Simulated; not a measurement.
# Angle-resolved view of the (111) face of CsCl-type YCu (slab Y6Cu5), part 3 of 4

Wanted: the bands by layer, the work function or ionisation potential, and valence spectra of the (111) face of CsCl-type YCu (slab Y6Cu5).

DFT, LDA, plane-wave PAW, default files, scalar-relativistic.

So far, work function, upper face (eV): step 3 (relaxation) 2.76.

## (4) Bands by layer (continued)

Shapes are the site's partial DOS without matrix elements, which overweights lines from ligand s bands. Intensity against emission energy less the core level's binding energy, zero at the Fermi level; read off at these points; values in % of the unpolarised maximum:

| emission energy less the core level's binding energy (eV) | Y L-beta2 | Cu L-alpha |
| --- | --- | --- |
| -25.50 | 0.479 | 0.0307 |
| -25.00 | 0.621 | 0.0335 |
| -24.50 | 0.883 | 0.0389 |
| -24.00 | 1.37 | 0.0557 |
| -23.50 | 2.07 | 0.0887 |
| -23.00 | 2.77 | 0.117 |
| -22.50 | 2.96 | 0.150 |
| -22.00 | 2.18 | 0.0911 |
| -21.50 | 1.36 | 0.0569 |
| -21.00 | 0.923 | 0.0507 |
| -20.50 | 0.719 | 0.0504 |
| -20.00 | 0.620 | 0.0519 |
| -19.50 | 0.571 | 0.0543 |
| -19.00 | 0.551 | 0.0572 |
| -18.50 | 0.547 | 0.0606 |
| -18.00 | 0.554 | 0.0646 |
| -17.50 | 0.570 | 0.0690 |
| -17.00 | 0.593 | 0.0739 |
| -16.50 | 0.622 | 0.0795 |
| -16.00 | 0.658 | 0.0857 |
| -15.50 | 0.700 | 0.0928 |
| -15.00 | 0.748 | 0.101 |
| -14.50 | 0.805 | 0.110 |
| -14.00 | 0.869 | 0.120 |
| -13.50 | 0.944 | 0.132 |
| -13.00 | 1.03 | 0.146 |
| -12.50 | 1.13 | 0.162 |
| -12.00 | 1.25 | 0.181 |
| -11.50 | 1.39 | 0.204 |
| -11.00 | 1.55 | 0.231 |
| -10.50 | 1.75 | 0.264 |
| -10.00 | 1.99 | 0.305 |
| -9.50 | 2.29 | 0.356 |
| -9.00 | 2.67 | 0.422 |
| -8.50 | 3.15 | 0.507 |
| -8.00 | 3.78 | 0.620 |
| -7.50 | 4.65 | 0.778 |
| -7.00 | 5.90 | 1.01 |
| -6.50 | 7.78 | 1.35 |
| -6.00 | 10.8 | 1.93 |
| -5.50 | 16.0 | 2.99 |
| -5.00 | 25.2 | 5.33 |
| -4.50 | 40.4 | 12.1 |
| -4.00 | 58.4 | 34.8 |
| -3.50 | 69.1 | 85.8 |
| -3.22 | 70.0 | 99.6 |
| -3.00 | 69.0 | 86.8 |
| -2.50 | 67.4 | 35.6 |
| -2.00 | 71.4 | 13.0 |
| -1.50 | 84.1 | 6.42 |
| -1.00 | 97.8 | 4.42 |
| -0.72 | 99.9 | 3.74 |
| -0.50 | 96.6 | 3.29 |
| 0.00 | 73.6 | 2.16 |
| 0.50 | 44.2 | 1.26 |
| 1.00 | 25.7 | 0.881 |

Sums over each group's atoms; left-over states aren't shared out by site. Site centres, by row:

| group | element | shell | occupied states | centre of occupied part (eV) | centre up to the window's top (eV) |
| --- | --- | --- | --- | --- | --- |
| layer 1 | Y | 5s | 0.9545 | -2.444 | -1.556 |
| layer 1 | Y | 4p | 5.939 | -23.47 | -23.47 |
| layer 1 | Y | 4d | 1.941 | -1.785 | -0.1269 |
| layer 2 | Cu | 4s | 1.013 | -4.06 | -3.698 |
| layer 2 | Cu | 3d | 9.687 | -3.218 | -3.151 |
| layer 3 | Y | 5s | 0.8745 | -3.42 | -3.076 |
| layer 3 | Y | 4p | 5.893 | -22.52 | -22.52 |
| layer 3 | Y | 4d | 2.407 | -2.284 | -0.7953 |
| middle | Y | 5s | 1.631 | -3.631 | -3.353 |
| middle | Y | 4p | 11.78 | -22.56 | -22.56 |
| middle | Y | 4d | 4.73 | -2.399 | -0.8527 |
| middle | Cu | 4s | 0.9515 | -4.322 | -4.08 |
| middle | Cu | 3d | 9.69 | -3.201 | -3.141 |
| other layers | Cu | 4s | 2.909 | -4.256 | -3.798 |
| other layers | Cu | 3d | 29.04 | -3.229 | -3.159 |
| other layers | Y | 5s | 1.83 | -2.909 | -2.198 |
| other layers | Y | 4p | 11.83 | -23 | -23 |
| other layers | Y | 4d | 4.347 | -2.06 | -0.4319 |

Shapes are the site's partial DOS without matrix elements, which overweights lines from ligand s bands. Emission peaks, by row:

| line | energy (eV) | height (%) |
| --- | --- | --- |
| Y L-beta2 | -3.3 | 70.07 |
| Y L-beta2 | -0.75 | 100 |
| Cu L-alpha | -3.25 | 100 |

The spectra weight each projected shell by its atomic cross section (Dirac–Hartree–Slater) and angular factor, for linear light with the analyser at 0° from the polarisation. Broadening, on top of any smearing of the DOS itself: a Gaussian of 0.15 eV and a Lorentzian of 0.1 eV plus 0 times the binding energy (full widths), Fermi edge at 300 K. Each atom is damped by exp[−depth/(λ cos θ)], θ = 45° from the normal, λ from the universal curve. Curves are cut 10 eV under the photon energy, above any shell that the free atom's threshold puts out of reach, or at the lower edge of the window: 11.2 eV at 21.2 eV, 25.6 eV at 60 eV, 25.6 eV at 150 eV, 25.6 eV at 1486.7 eV and 25.6 eV at 9251.7 eV. A star in tables and legends marks shells that hold the states left over by the projection (1.1 % of the filled ones), a stand-in for orbitals that the files don't project on. Dipole terms alone, which is rough above 3 keV; no background, satellites or final-state effects.

How the area divides among the shells (%):

| shell | 21.2 eV | 60 eV | 150 eV | 1486.7 eV | 9251.7 eV |
| --- | --- | --- | --- | --- | --- |
| Y 5s | 0.4 | 0.6 | 0.3 | 1.1 | 4.7 |
| Y 4p | 0.0 | 16.6 | 7.4 | 67.2 | 87.3 |
| Y 4d | 74.5 | 2.2 | 1.9 | 4.0 | 0.7 |
| Cu 4s | 0.3 | 0.5 | 0.4 | 1.4 | 4.9 |
| Cu 3d | 24.5 | 80.1 | 90.0 | 26.2 | 2.3 |

Cross sections used, in Mb an electron:

| shell | 21.2 eV | 60 eV | 150 eV | 1486.7 eV | 9251.7 eV |
| --- | --- | --- | --- | --- | --- |
| Y 5s | 0.034 | 0.025 | 0.0081 | 2.0e-4 | 4.8e-6 |
| Y 4p | - | 0.17 | 0.051 | 0.0021 | 1.9e-5 |
| Y 4d | 4.2 | 0.040 | 0.040 | 4.0e-4 | 5.8e-7 |
| Cu 4s | 0.027 | 0.028 | 0.011 | 2.8e-4 | 5.4e-6 |
| Cu 3d | 0.80 | 1.0 | 0.44 | 8.0e-4 | 5.7e-7 |

Regions along c: top from 15.4 to 21.7 Å, middle from 10.7 to 15.3 Å.

States with weight above 0.08 nearest the zero at Γ of the zone, within the window kept, -6.4 to 2.0 eV (levels that the program groups as degenerate share a row):

| E (eV) | weight, total | weight, top | weight, middle |
| --- | --- | --- | --- |
| -2.06 | 1.00 | 0.37 | 0.24 |
| -1.61 | 2.00 | 0.44 | 1.08 |
| -1.56 | 1.00 | 0.32 | 0.35 |
| -0.93 | 2.00 | 0.69 | 0.56 |
| 0.07 | 2.00 | 0.50 | 0.98 |
| 0.19 | 1.00 | 0.45 | 0.05 |
| 0.27 | 1.00 | 0.47 | 0.06 |
| 0.40 | 2.00 | 0.36 | 1.23 |
| 0.44 | 2.00 | 0.83 | 0.31 |
| 0.57 | 2.00 | 0.63 | 0.70 |

The largest force component on a free atom is 0.052 eV/Å, a little over the usual target of 0.03 eV/Å. At the Fermi level the DOS is 8.25 states/eV a cell, and on the broadened curves Y 4d holds 70 % of the total there.

## (5) Core holes

XPS shifts tell sites apart. Each chosen atom gets a core hole in a self-consistent pass of its own.

Input file input.yaml:

```yaml
crystal:
  lattice:
    - [4.8905136848, 0.0, 0.0]
    - [2.4452568424, 4.2353090886, 0.0]
    - [0.0, 0.0, 25.9827192565]
  atoms:
    - { symbol: Y_h, position: [1.0, 0.0, 0.6825896934] }
    - { symbol: Cu_h, position: [0.3333333333, 0.3333333333, 0.6459232457] }
    - { symbol: Y_h, position: [0.6666666667, 0.6666666667, 0.6099737104] }
    - { symbol: Cu, position: [1.0, 0.0, 0.57684122] }
    - { symbol: Y_h, position: [0.3333333333, 0.3333333333, 0.53842061] }
    - { symbol: Cu_h, position: [0.6666666667, 0.6666666667, 0.5] }
    - { symbol: "Y", position: [1.0, 0.0, 0.46157939] }
    - { symbol: Cu, position: [0.3333333333, 0.3333333333, 0.4228757809] }
    - { symbol: "Y", position: [0.6666666667, 0.6666666667, 0.3899212809] }
    - { symbol: Cu, position: [1.0, 0.0, 0.3540342003] }
    - { symbol: "Y", position: [0.3333333333, 0.3333333333, 0.317179666] }
kpoints:
  mp_grid: { grid: [12, 12, 1] }
scf:
  occupations: { method: fermi_dirac, width: 0.05 }
  n_extra_bands: 10
hamiltonian:
  xc: lda
  pseudopotentials: { kind: paw }
output:
  forces: true
  write_potential: true
  volumetric_format: []
  core_levels:
    shells: { Cu_h: "2p", Y_h: "3d" }
    counted_from: fermi_level
    add_spin: always
```

Launch:

```console
$ dft run input.yaml --threads 4 --pin off --max-ram 14336MiB --backend cpu --events-out ev --progress --plain --runs-dir out
```

Numbers of over 12 decimals in the logs are rounded to 6 here.

Output:

```text
[...]
Crystal: 11 atoms, lattice volume = 538.176 Å³
Basis set: ecut = 420 eV, 10545 PW (Γ)
Bands: 91, of which v1, the nominal top of the filled ones, is band 81 counted from 1 (80 counted from 0)
Symmetry: 6 space group operations
[...]
k-points: 19 of 144 (time reversal used)
[...]
SCF iter   1: F=—  HF=-55251.048171 eV  |F-HF|=—  |Δ(HF+E_count)|=         —  Δρ=7.43e-3  dr2=5.40e-1  ethr=1.77e-3  ⟨swp⟩=7.3  Hψ=6765  notcnv=0
[...]
SCF iter  11: F=-55250.991202 eV  HF=-55250.991202 eV  |F-HF|=4.84e-8  |Δ(HF+E_count)|=   3.01e-8  Δρ=3.73e-6  dr2=5.28e-8  ethr=6.21e-11  ⟨swp⟩=11.0  Hψ=12179  notcnv=0
SCF 1 converged in 11 iterations: F = -55250.991202 eV  dr2 = 5.28e-8
[...]
── core hole 1/5: 3d of Y_h 0 ──
── 3d of Y_h 0: 155.823 eV over the cell without the hole, in 24 iterations ──
── core hole 2/5: 2p of Cu_h 1 ──
── 2p of Cu_h 1: 936.099 eV over the cell without the hole, in 25 iterations ──
── core hole 3/5: 3d of Y_h 2 ──
── 3d of Y_h 2: 154.957 eV over the cell without the hole, in 24 iterations ──
── core hole 4/5: 3d of Y_h 4 ──
── 3d of Y_h 4: 155.056 eV over the cell without the hole, in 29 iterations ──
── core hole 5/5: 2p of Cu_h 5 ──
── 2p of Cu_h 5: 936.097 eV over the cell without the hole, in 19 iterations ──
SCF converged after 11 iterations
Free energy (F): -55250.991202 eV
[...]
Internal energy: -55250.926754 eV  (E = F + TS)
E sigma→0 (E₀):  -55250.958978 eV
Entropy (-TS):   -0.064447 eV (-5.859 meV/atom)
Fermi energy:    3.778750 eV
[...]
--- Forces (eV/Å), atoms counted from 1 ---
  atom   1  Y_h      0.00000000    -0.00000000    -0.00112069
  atom   2  Cu_h     0.00000000    -0.00000000     0.04875545
  atom   3  Y_h     -0.00000000    -0.00000000    -0.05006753
  atom   4  Cu      -0.00000000     0.00000000    -0.01779314
  atom   5  Y_h      0.00000000    -0.00000000    -0.18963478
  atom   6  Cu_h    -0.00000000     0.00000000    -0.00228211
  atom   7  Y        0.00000000     0.00000000     0.17682953
  atom   8  Cu       0.00000000    -0.00000000     0.02405978
  atom   9  Y        0.00000000     0.00000000     0.05215583
  atom  10  Cu      -0.00000000     0.00000000    -0.04845312
  atom  11  Y       -0.00000000     0.00000000     0.00748018
  max |Σ_I F_I| component: 7.06e-5 eV/Å
--- Band table (eV; the first three rows and the last of 19) ---
  k-point 0: bands = [... 77 lower, 2.8459, 2.8459, 3.8509, 3.8509, 3.9683, 4.0471, 4.1733, 4.1733, ... 6 higher]
  k-point 1: bands = [... 77 lower, 2.7802, 2.9044, 3.6457, 3.8859, 4.0630, 4.0757, 4.1684, 4.1710, ... 6 higher]
  k-point 2: bands = [... 77 lower, 2.7150, 3.0739, 3.3201, 3.8341, 3.9793, 4.0545, 4.1688, 4.1898, ... 6 higher]
  k-point 18: bands = [... 77 lower, 2.7470, 3.3380, 3.3395, 4.0192, 4.1084, 4.2079, 4.2085, 4.6491, ... 6 higher]
--- Core levels from the Fermi level (as output.core_levels.counted_from types it; a hole's nearest image at 4.9 Å) ---
  the holes have spin, as output.core_levels.add_spin types it
  atom         alike  shell      binding/eV   shift/eV difference/eV images/eV   SCF
  Y_h 0            1     3d         155.823     +0.000       155.823         –    24
  Cu_h 1           1     2p         936.099     +0.000       936.099         –    25
  Y_h 2            1     3d         154.957     -0.866       154.957         –    24
  Y_h 4            1     3d         155.056     -0.767       155.056         –    29
  Cu_h 5           1     2p         936.097     -0.002       936.097         –    19
  the dataset of Y_h with a 3d hole: scattering error 0.003 eV; free atom: scalar-relativistic, large and small components
  the two lines of Y_h's 3d: 3d3/2 +1.226 eV and 3d5/2 -0.817 eV off its levels, 2 : 3 in strength
  the dataset of Cu_h with a 2p hole: scattering error 0.002 eV; free atom: scalar-relativistic, large and small components
  the two lines of Cu_h's 2p: 2p1/2 +13.371 eV and 2p3/2 -6.686 eV off its levels, 1 : 2 in strength
```

Wall time 11 min (4 threads of Arm Neoverse V2, shared host); peak memory 2.3 GiB.

Levels are total-energy differences with one electron taken from the core. The electron goes to the Fermi level, so the difference is a binding energy from E_F. The hole's nearest image is 4.9 Å away.

| atom | region | shell | level (eV) | shift (eV) | j lines (eV) | doubts |
| --- | --- | --- | --- | --- | --- | --- |
| Y1 | layer 1 | 3d | 155.82 | +0.77 | 157.05 / 155.01 | - |
| Cu2 | layer 2 | 2p | 936.10 | +0.00 | 949.47 / 929.41 | - |
| Y3 | layer 3 | 3d | 154.96 | -0.10 | 156.18 / 154.14 | - |
| Y5 | middle | 3d | 155.06 | +0.00 | 156.28 / 154.24 | - |
| Cu6 | middle | 2p | 936.10 | +0.00 | 949.47 / 929.41 | - |

Levels of p, d and f shells are means over their two j lines, weighted by degeneracy; the splitting comes from the atom's own solve. Shifts count from the last listed atom of each element.

The Y 3d lines of the listed atoms alone (other atoms of the cell aren't counted), as Gaussians 0.3 eV wide, no depth weighting. Intensity against Y 3d level; read off at these points:

| Y 3d level (eV) | intensity (%) |
| --- | --- |
| 153.60 | 0.00726 |
| 153.70 | 0.149 |
| 153.80 | 1.69 |
| 153.90 | 10.8 |
| 154.00 | 38.9 |
| 154.10 | 81.2 |
| 154.20 | 99.7 |
| 154.30 | 72.6 |
| 154.40 | 31.1 |
| 154.50 | 7.72 |
| 154.60 | 1.43 |
| 154.70 | 3.18 |
| 154.80 | 14.8 |
| 154.90 | 38.2 |
| 155.00 | 53.7 |
| 155.01 | 53.9 |
| 155.10 | 41.0 |
| 155.20 | 17.0 |
| 155.30 | 3.83 |
| 155.40 | 0.467 |
| 155.50 | 0.0310 |
| 155.60 | 0.00220 |
| 155.70 | 0.0290 |
| 155.80 | 0.425 |
| 155.90 | 3.46 |
| 156.00 | 15.9 |
| 156.10 | 41.9 |
| 156.20 | 64.9 |
| 156.23 | 66.6 |
| 156.30 | 59.4 |
| 156.40 | 32.1 |
| 156.50 | 10.1 |
| 156.60 | 1.88 |
| 156.70 | 1.04 |
| 156.80 | 5.37 |
| 156.90 | 18.1 |
| 157.00 | 33.3 |
| 157.04 | 35.9 |
| 157.10 | 33.2 |
| 157.20 | 17.9 |
| 157.30 | 5.27 |
| 157.40 | 0.841 |
| 157.50 | 0.0729 |
| 157.60 | 0.00343 |

The Cu 2p3/2 lines of the listed atoms alone (other atoms of the cell aren't counted), as Gaussians 0.8 eV wide, no depth weighting. Table of intensity by Cu 2p3/2 level; read off at these points:

| Cu 2p3/2 level (eV) | intensity (%) |
| --- | --- |
| 928.00 | 0.0177 |
| 928.10 | 0.0575 |
| 928.20 | 0.172 |
| 928.30 | 0.470 |
| 928.40 | 1.18 |
| 928.50 | 2.72 |
| 928.60 | 5.74 |
| 928.70 | 11.1 |
| 928.80 | 19.7 |
| 928.90 | 32.1 |
| 929.00 | 47.9 |
| 929.10 | 65.5 |
| 929.20 | 82.3 |
| 929.30 | 94.7 |
| 929.40 | 99.9 |
| 929.42 | 100.0 |
| 929.50 | 96.7 |
| 929.60 | 85.9 |
| 929.70 | 69.9 |
| 929.80 | 52.2 |
| 929.90 | 35.7 |
| 930.00 | 22.4 |
| 930.10 | 12.9 |
| 930.20 | 6.81 |
| 930.30 | 3.30 |
| 930.40 | 1.46 |
| 930.50 | 0.595 |
| 930.60 | 0.222 |
| 930.70 | 0.0760 |
| 930.80 | 0.0239 |
| 930.90 | 0.00687 |

(Continued in part 4 of 4.)

[Logs are printed without paths, hosts, clocks, repeated set-up lines and the standing remarks that a program may print on its own settings, such as how far it seeks lower states.]

[Hosts, paths, dates, database ids (printed as entryN), source tags and the programs' standing remarks are cut or masked in the printed files.]

[Maps of the electrostatic potential energy from the program leave out the sawtooth potential of an applied field or a dipole correction, so their vacuum need not be flat; work functions include it.]
